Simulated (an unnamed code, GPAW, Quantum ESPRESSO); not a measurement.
# Monolayer SrPb2N2: surface electronic structure, part 4 of 7

Aim: the bands that angle-resolved photoemission would see on monolayer SrPb2N2, and the vacuum level. Spin–orbit coupling is left out of the bands unless a step names it.

unnamed code, Quantum ESPRESSO 7.5 and GPAW 26.7.0; DFT, LDA, plane-wave PAW, default files, scalar-relativistic (the session's first sound run).

So far, gap on the k-mesh (eV): step 2 (the crystal that the slab is cut from) 0.333.

## (5) The same cell in Quantum ESPRESSO

This step: DFT, LDA, plane waves, ultrasoft GBRV pseudopotentials, scalar-relativistic (Quantum ESPRESSO 7.5).

The main run's cell is run in Quantum ESPRESSO, with other potentials, to see which digits hang on the program.

Input file scf.in:

```
&control
  calculation = 'scf'
  prefix = 'pes'
  outdir = './tmp'
  pseudo_dir = './pp'
  tprnfor = .true.
/
&system
  ibrav = 0
  nat = 5
  ntyp = 3
  ecutwfc = 40.0
  ecutrho = 200.0
  occupations = 'smearing'
  nbnd = 32
  smearing = 'fd'
  degauss = 0.00147
/
&electrons
  conv_thr = 3e-08
  mixing_beta = 0.3
  electron_maxstep = 120
  mixing_mode = 'local-TF'
/
ATOMIC_SPECIES
Pb 207.2000 pb_lda_v1.uspp.F.UPF
N 14.0070 n_lda_v1.2.uspp.F.UPF
Sr 87.6200 sr_lda_v1.uspp.F.UPF
CELL_PARAMETERS angstrom
 3.468763141 0.000000000 -0.000000000
 -1.734381571 3.004037000 0.000000000
 -0.000000000 0.000000000 20.807360457
ATOMIC_POSITIONS crystal
Pb 0.333333333 0.666666667 0.637215784
N 0.666666667 0.333333333 0.576210073
Sr -0.000000000 0.000000000 0.500000000
N 0.333333333 0.666666667 0.423789927
Pb 0.666666667 0.333333333 0.362784216
K_POINTS automatic
12 12 1 0 0 0
```

Started as:

```console
> OMP_NUM_THREADS=1 mpirun -n 4 pw.x -nk 4 -in scf.in > scf.out
```

The program printed:

```text
Program PWSCF v.7.5 starts

     This program is part of the open-source Quantum ESPRESSO suite
     for quantum simulation of materials; please cite
         "P. Giannozzi et al., J. Phys.:Condens. Matter 21 395502 (2009);
         "P. Giannozzi et al., J. Phys.:Condens. Matter 29 465901 (2017);
         "P. Giannozzi et al., J. Chem. Phys. 152 154105 (2020);
          URL
     in publications or presentations arising from this work. More details at

     Parallel version (MPI & OpenMP), running on       4 processor cores
     Number of MPI processes:                 4
     Threads/MPI process:                     1

     MPI processes distributed on     1 nodes
     134803 MiB available memory on the printing compute node when the environment starts

     Current dimensions of program PWSCF are:
     Max number of different atomic species (ntypx) = 10
     Max number of k-points (npk) =  40000
     Max angular momentum in pseudopotentials (lmaxx) =  4
     Message from routine setup:
     using ibrav=0 with symmetry is DISCOURAGED, use correct ibrav instead

     K-points division:     npool     =       4
     Subspace diagonalization in iterative solution of the eigenvalue problem:
     a serial algorithm will be used

     G-vector sticks info
     --------------------
     sticks:   dense  smooth     PW     G-vecs:    dense   smooth      PW
     Sum         595     475    151                69987    50025    8409

     Using Slab Decomposition

     bravais-lattice index     =            0
     lattice parameter (alat)  =       6.5550  a.u.
     unit-cell volume          =    1463.1657 (a.u.)^3
     number of atoms/cell      =            5
     number of atomic types    =            3
     number of electrons       =        48.00
     number of Kohn-Sham states=           32
     kinetic-energy cutoff     =      40.0000  Ry
     charge density cutoff     =     200.0000  Ry
     scf convergence threshold =      3.0E-08
     mixing beta               =       0.3000
     number of iterations used =            8  local-TF  mixing
     Exchange-correlation= SLA  PZ   NOGX NOGC
                           (   1   1   0   0   0   0   0)

     celldm(1)=   6.555012  celldm(2)=   0.000000  celldm(3)=   0.000000
     celldm(4)=   0.000000  celldm(5)=   0.000000  celldm(6)=   0.000000

     crystal axes: (cart. coord. in units of alat)
               a(1) = (   1.000000   0.000000  -0.000000 )
               a(2) = (  -0.500000   0.866025   0.000000 )
               a(3) = (  -0.000000   0.000000   5.998496 )

     reciprocal axes: (cart. coord. in units 2 pi/alat)
               b(1) = (  1.000000  0.577350  0.000000 )
               b(2) = ( -0.000000  1.154701 -0.000000 )
               b(3) = (  0.000000  0.000000  0.166708 )

     PseudoPot. # 1 for Pb read from file:
     ./pp/pb_lda_v1.uspp.F.UPF
     Pseudo is Ultrasoft + core correction, Zval = 14.0
     Generated by new atomic code, or converted to UPF format
     Using radial grid of  899 points,  6 beta functions with:
                l(1) =   0
                l(2) =   0
                l(3) =   1
                l(4) =   1
                l(5) =   2
                l(6) =   2
     Q(r) pseudized with  6 coefficients,  rinner =    1.000   1.000   1.000
                                                       1.000   1.000

     PseudoPot. # 2 for N  read from file:
     ./pp/n_lda_v1.2.uspp.F.UPF
     Pseudo is Ultrasoft + core correction, Zval =  5.0
     Generated by new atomic code, or converted to UPF format
     Using radial grid of  729 points,  4 beta functions with:
                l(1) =   0
                l(2) =   0
                l(3) =   1
                l(4) =   1
     Q(r) pseudized with  8 coefficients,  rinner =    0.900   0.900   0.900

     PseudoPot. # 3 for Sr read from file:
     ./pp/sr_lda_v1.uspp.F.UPF
     Pseudo is Ultrasoft + core correction, Zval = 10.0
     Generated by new atomic code, or converted to UPF format
     Using radial grid of  883 points,  6 beta functions with:
                l(1) =   0
                l(2) =   0
                l(3) =   1
                l(4) =   1
                l(5) =   2
                l(6) =   2
     Q(r) pseudized with  6 coefficients,  rinner =    1.400   1.400   1.400
                                                       1.400   1.400

     atomic species   valence    mass     pseudopotential
     Pb               14.00   207.20000     Pb( 1.00)
     N                 5.00    14.00700     N ( 1.00)
     Sr               10.00    87.62000     Sr( 1.00)

     12 Sym. Ops., with inversion, found

   Cartesian axes

     site n.     atom                  positions (alat units)
         1        Pb     tau(   1) = (  -0.0000000   0.5773503   3.8223361  )
         2        N      tau(   2) = (   0.5000000   0.2886751   3.4563936  )
         3        Sr     tau(   3) = (  -0.0000000   0.0000000   2.9992478  )
         4        N      tau(   4) = (  -0.0000000   0.5773503   2.5421020  )
         5        Pb     tau(   5) = (   0.5000000   0.2886751   2.1761595  )

     number of k points=    19  Fermi-Dirac smearing, width (Ry)=  0.0015
                       cart. coord. in units 2pi/alat
        k(    1) = (   0.0000000   0.0000000   0.0000000), wk =   0.0138889
        k(    2) = (   0.0000000   0.0962250   0.0000000), wk =   0.0833333
        k(    3) = (   0.0000000   0.1924501   0.0000000), wk =   0.0833333
        k(    4) = (   0.0000000   0.2886751   0.0000000), wk =   0.0833333
        k(    5) = (   0.0000000   0.3849002   0.0000000), wk =   0.0833333
        k(    6) = (   0.0000000   0.4811252   0.0000000), wk =   0.0833333
        k(    7) = (   0.0000000  -0.5773503   0.0000000), wk =   0.0416667
        k(    8) = (   0.0833333   0.1443376   0.0000000), wk =   0.0833333
        k(    9) = (   0.0833333   0.2405626   0.0000000), wk =   0.1666667
        k(   10) = (   0.0833333   0.3367877   0.0000000), wk =   0.1666667
        k(   11) = (   0.0833333   0.4330127   0.0000000), wk =   0.1666667
        k(   12) = (   0.0833333   0.5292377   0.0000000), wk =   0.1666667
        k(   13) = (   0.1666667   0.2886751   0.0000000), wk =   0.0833333
        k(   14) = (   0.1666667   0.3849002   0.0000000), wk =   0.1666667
        k(   15) = (   0.1666667   0.4811252   0.0000000), wk =   0.1666667
        k(   16) = (   0.1666667   0.5773503   0.0000000), wk =   0.0833333
        k(   17) = (   0.2500000   0.4330127   0.0000000), wk =   0.0833333
        k(   18) = (   0.2500000   0.5292377   0.0000000), wk =   0.1666667
[...]
negative rho (up, down):  1.045E-01 0.000E+00

     total energy              =    -438.64115900 Ry
     estimated scf accuracy    <       0.00135595 Ry

     iteration # 10     ecut=    40.00 Ry     beta= 0.30
     Davidson diagonalization with overlap
     ethr =  2.82E-06,  avg # of iterations =  5.5

     negative rho (up, down):  1.060E-01 0.000E+00

     total energy              =    -438.64125236 Ry
     estimated scf accuracy    <       0.00124943 Ry

     iteration # 11     ecut=    40.00 Ry     beta= 0.30
     Davidson diagonalization with overlap
     ethr =  2.60E-06,  avg # of iterations =  4.2

     negative rho (up, down):  1.026E-01 0.000E+00

     total energy              =    -438.64135327 Ry
     estimated scf accuracy    <       0.00014596 Ry

     iteration # 12     ecut=    40.00 Ry     beta= 0.30
     Davidson diagonalization with overlap
     ethr =  3.04E-07,  avg # of iterations =  7.5

     negative rho (up, down):  1.025E-01 0.000E+00

     total energy              =    -438.64137554 Ry
     estimated scf accuracy    <       0.00003953 Ry

     iteration # 13     ecut=    40.00 Ry     beta= 0.30
     Davidson diagonalization with overlap
     ethr =  8.24E-08,  avg # of iterations =  5.9

     negative rho (up, down):  1.030E-01 0.000E+00

     total energy              =    -438.64139678 Ry
     estimated scf accuracy    <       0.00000376 Ry

     iteration # 14     ecut=    40.00 Ry     beta= 0.30
     Davidson diagonalization with overlap
     ethr =  7.84E-09,  avg # of iterations =  5.6

     negative rho (up, down):  1.032E-01 0.000E+00

     total energy              =    -438.64139883 Ry
     estimated scf accuracy    <       0.00000150 Ry

     iteration # 15     ecut=    40.00 Ry     beta= 0.30
     Davidson diagonalization with overlap
     ethr =  3.13E-09,  avg # of iterations =  2.0

     negative rho (up, down):  1.032E-01 0.000E+00

     total energy              =    -438.64139912 Ry
     estimated scf accuracy    <       0.00000008 Ry

     iteration # 16     ecut=    40.00 Ry     beta= 0.30
     Davidson diagonalization with overlap
     ethr =  1.71E-10,  avg # of iterations =  7.5

     negative rho (up, down):  1.032E-01 0.000E+00

     total energy              =    -438.64139924 Ry
     estimated scf accuracy    <       0.00000004 Ry

     iteration # 17     ecut=    40.00 Ry     beta= 0.30
     Davidson diagonalization with overlap
     ethr =  8.31E-11,  avg # of iterations =  2.3

     negative rho (up, down):  1.032E-01 0.000E+00

     End of self-consistent calculation

          k = 0.0000 0.0000 0.0000 (  6307 PWs)   bands (ev):

   -31.2643 -14.5073 -14.1086 -14.1073 -14.1019 -14.1019 -14.0993 -14.0993
   -13.8804 -13.8804 -13.8780 -13.8780 -12.8981 -12.8981 -12.1002 -10.7612
    -5.4138  -5.0900   0.2490   0.7146   0.7146   1.3291   1.3291   1.6089
     3.4024   4.0089   6.1312   6.5204   6.6409   7.5348   7.7712   7.7712

          k = 0.0000 0.0962 0.0000 (  6319 PWs)   bands (ev):

   -31.2541 -14.4923 -14.1385 -14.1199 -14.0829 -14.0802 -14.0790 -14.0754
   -13.9038 -13.8846 -13.8810 -13.8609 -13.0856 -12.9164 -11.8824 -10.7301
    -5.3442  -5.0962   0.2633   0.4963   0.6864   0.9665   1.2492   1.6718
     3.8228   4.1200   6.2463   6.5756   6.7001   7.5401   7.6381   7.9243

          k = 0.0000 0.1925 0.0000 (  6291 PWs)   bands (ev):

   -31.2260 -14.4691 -14.2157 -14.1367 -14.0410 -14.0330 -14.0311 -14.0280
   -13.9543 -13.8953 -13.8887 -13.7940 -13.4116 -12.9657 -11.4386 -10.6371
    -5.2004  -5.0981  -0.2079   0.1492   0.5855   0.8616   1.0575   1.5472
     4.3581   4.7024   6.1913   6.7497   6.8123   7.2040   7.4922   7.7170

          k = 0.0000 0.2887 0.0000 (  6275 PWs)   bands (ev):

   -31.1872 -14.4890 -14.3394 -14.1560 -14.0397 -14.0116 -13.9663 -13.9600
   -13.9538 -13.9029 -13.8946 -13.6897 -13.6489 -13.0314 -10.9092 -10.4788
    -5.2028  -5.0085  -0.9075  -0.1875   0.3953   0.8506   0.9205   1.4096
     4.7007   5.1076   5.7553   5.9259   6.6151   7.3647   7.5875   8.0847

          k = 0.0000 0.3849 0.0000 (  6254 PWs)   bands (ev):

[...]
k = 0.0000 0.4811 0.0000 (  6236 PWs)   bands (ev):

[...]
k = 0.0000-0.5774 0.0000 (  6230 PWs)   bands (ev):

[...]
k = 0.0833 0.1443 0.0000 (  6309 PWs)   bands (ev):

[...]
k = 0.0833 0.2406 0.0000 (  6260 PWs)   bands (ev):

[...]
k = 0.0833 0.3368 0.0000 (  6252 PWs)   bands (ev):

[...]
k = 0.0833 0.4330 0.0000 (  6230 PWs)   bands (ev):

[...]
k = 0.0833 0.5292 0.0000 (  6221 PWs)   bands (ev):

[...]
k = 0.1667 0.2887 0.0000 (  6261 PWs)   bands (ev):

[...]
k = 0.1667 0.3849 0.0000 (  6247 PWs)   bands (ev):

[...]
k = 0.1667 0.4811 0.0000 (  6231 PWs)   bands (ev):

[...]
k = 0.1667 0.5774 0.0000 (  6230 PWs)   bands (ev):

[...]
k = 0.2500 0.4330 0.0000 (  6237 PWs)   bands (ev):

[...]
k = 0.2500 0.5292 0.0000 (  6245 PWs)   bands (ev):

   -31.0938 -14.6375 -14.4941 -14.1277 -14.0537 -14.0206 -14.0002 -13.9491
   -13.9110 -13.8967 -13.8696 -13.7564 -13.5633 -13.2640  -9.7682  -9.4857
    -5.3753  -5.2770  -1.5096  -1.1304  -0.4588  -0.0863   0.9072   1.0288
     4.3955   4.5133   5.7851   6.0661   6.5915   7.3095   7.9664   8.2337

          k = 0.3333 0.5774 0.0000 (  6234 PWs)   bands (ev):

   -31.0885 -14.5582 -14.5582 -14.1319 -14.0142 -13.9763 -13.9763 -13.9509
   -13.9458 -13.9097 -13.9097 -13.7060 -13.7060 -13.2448  -9.5485  -9.5485
    -5.3275  -5.3275  -1.7395  -1.0562  -0.3135  -0.3135   0.9681   0.9681
     4.4011   4.6930   5.5823   5.5823   7.1886   7.1886   8.2286   8.2286

     the Fermi energy is     3.0006 ev

!    total energy              =    -438.64139924 Ry
     estimated scf accuracy    <       0.00000001 Ry
     smearing contrib. (-TS)   =      -0.00000000 Ry
     internal energy E=F+TS    =    -438.64139924 Ry

     The total energy is F=E-TS. E is the sum of the following terms:
     one-electron contribution =   -1957.12244480 Ry
     hartree contribution      =     997.61190254 Ry
     xc contribution           =    -155.29723925 Ry
     ewald contribution        =     676.16638227 Ry

     convergence has been achieved in  17 iterations

     negative rho (up, down):  1.032E-01 0.000E+00

     Forces acting on atoms (cartesian axes, Ry/au):

     atom    1 type  1   force =     0.00000000    0.00000000    0.00412547
     atom    2 type  2   force =    -0.00000000   -0.00000000    0.00109516
     atom    3 type  3   force =    -0.00000000    0.00000000    0.00000000
     atom    4 type  2   force =     0.00000000   -0.00000000   -0.00109516
     atom    5 type  1   force =    -0.00000000   -0.00000000   -0.00412547

     Total force =     0.006036     Total SCF correction =     0.000204

     XML data file, charge density, pseudopotentials, collected wavefunctions

     Called by init_run:

     Called by electrons:

     Called by c_bands:

     Called by *egterg:

     Called by h_psi:

     General routines

     Parallel routines

=------------------------------------------------------------------------------=
   JOB DONE.
=------------------------------------------------------------------------------=
```

Numbers from this step:

* free energy: -5968.0203 eV
* Fermi energy: 3.001 eV
* gap on the k-mesh: 1.731 eV

## (6) Quantum ESPRESSO: planar potential

pp.x writes the bare plus Hartree potential and average.x takes its planar mean, whose flat part in the vacuum is the vacuum level.

Input file pp.in:

```
&inputpp
  prefix = 'pes'
  outdir = './tmp'
  filplot = 'v.dat'
  plot_num = 11
/
```

Input file average.in:

```
1
v.dat
1.0
400
3
3.779
```

Started as:

```console
> OMP_NUM_THREADS=1 pp.x -in pp.in > pp.out
> OMP_NUM_THREADS=1 average.x < average.in > average.out
```

The program printed:

```text
[banner, memory and clock lines left out]
Program POST-PROC v.7.5 starts

          URL

     ./tmp/pes.save/

     IMPORTANT: XC functional enforced from input :
     Exchange-correlation= PZ
                           (   1   1   0   0   0   0   0)
     Any further DFT definition will be discarded
     Please, verify this is what you really want

     G-vector sticks info

     Check: negative core charge=   -0.000006

     negative rho (up, down):  1.032E-01 0.000E+00

     Calling punch_plot, plot_num =  11
     Writing data to file  v.dat
     Message from routine chdens:
     namelist plot not found or invalid, exiting
```

This step gave:

```
ionisation potential, upper face                                    : 5.055 eV
upper vacuum level less the lowest empty level (Kohn–Sham affinity) : 3.324 eV
ionisation potential, lower face                                    : 5.055 eV
```

From the valence-band maximum. Table of planar mean, electrostatic potential by z:

| z (Å) | planar mean, electrostatic potential (eV) |
| --- | --- |
| 0.0 | 5.05 |
| 0.5 | 5.05 |
| 1.0 | 5.05 |
| 1.5 | 5.05 |
| 2.0 | 5.05 |
| 2.5 | 5.05 |
| 3.0 | 5.05 |
| 3.5 | 5.05 |
| 4.0 | 5.05 |
| 4.5 | 5.04 |
| 5.0 | 4.98 |
| 5.5 | 4.78 |
| 6.0 | 4.05 |
| 6.5 | 1.30 |
| 7.0 | -8.03 |
| 7.5 | -15.2 |
| 8.0 | -10.5 |
| 8.5 | -5.09 |
| 9.0 | -4.52 |
| 9.5 | -0.969 |
| 10.0 | -12.3 |
| 10.5 | -19.9 |
| 11.0 | -6.28 |
| 11.5 | -0.759 |
| 12.0 | -6.15 |
| 12.5 | -5.60 |
| 13.0 | -13.6 |
| 13.5 | -13.7 |
| 14.0 | -3.76 |
| 14.5 | 2.83 |
| 15.0 | 4.45 |
| 15.5 | 4.89 |
| 16.0 | 5.01 |
| 16.5 | 5.04 |
| 17.0 | 5.05 |
| 17.5 | 5.05 |
| 18.0 | 5.05 |
| 18.5 | 5.05 |
| 19.0 | 5.05 |
| 19.5 | 5.05 |
| 20.0 | 5.05 |
| 20.5 | 5.05 |

(Continued in part 5 of 7.)

[Logs are printed without paths, hosts, clocks, repeated set-up lines and the standing remarks that a program may print on its own settings, such as how far it seeks lower states.]

[Hosts, paths, dates, database ids (printed as entryN), source tags and the programs' standing remarks are cut or masked in the printed files.]

[Maps of the electrostatic potential energy from the unnamed code leave out the sawtooth potential of an applied field or a dipole correction, so their vacuum need not be flat; work functions include it.]
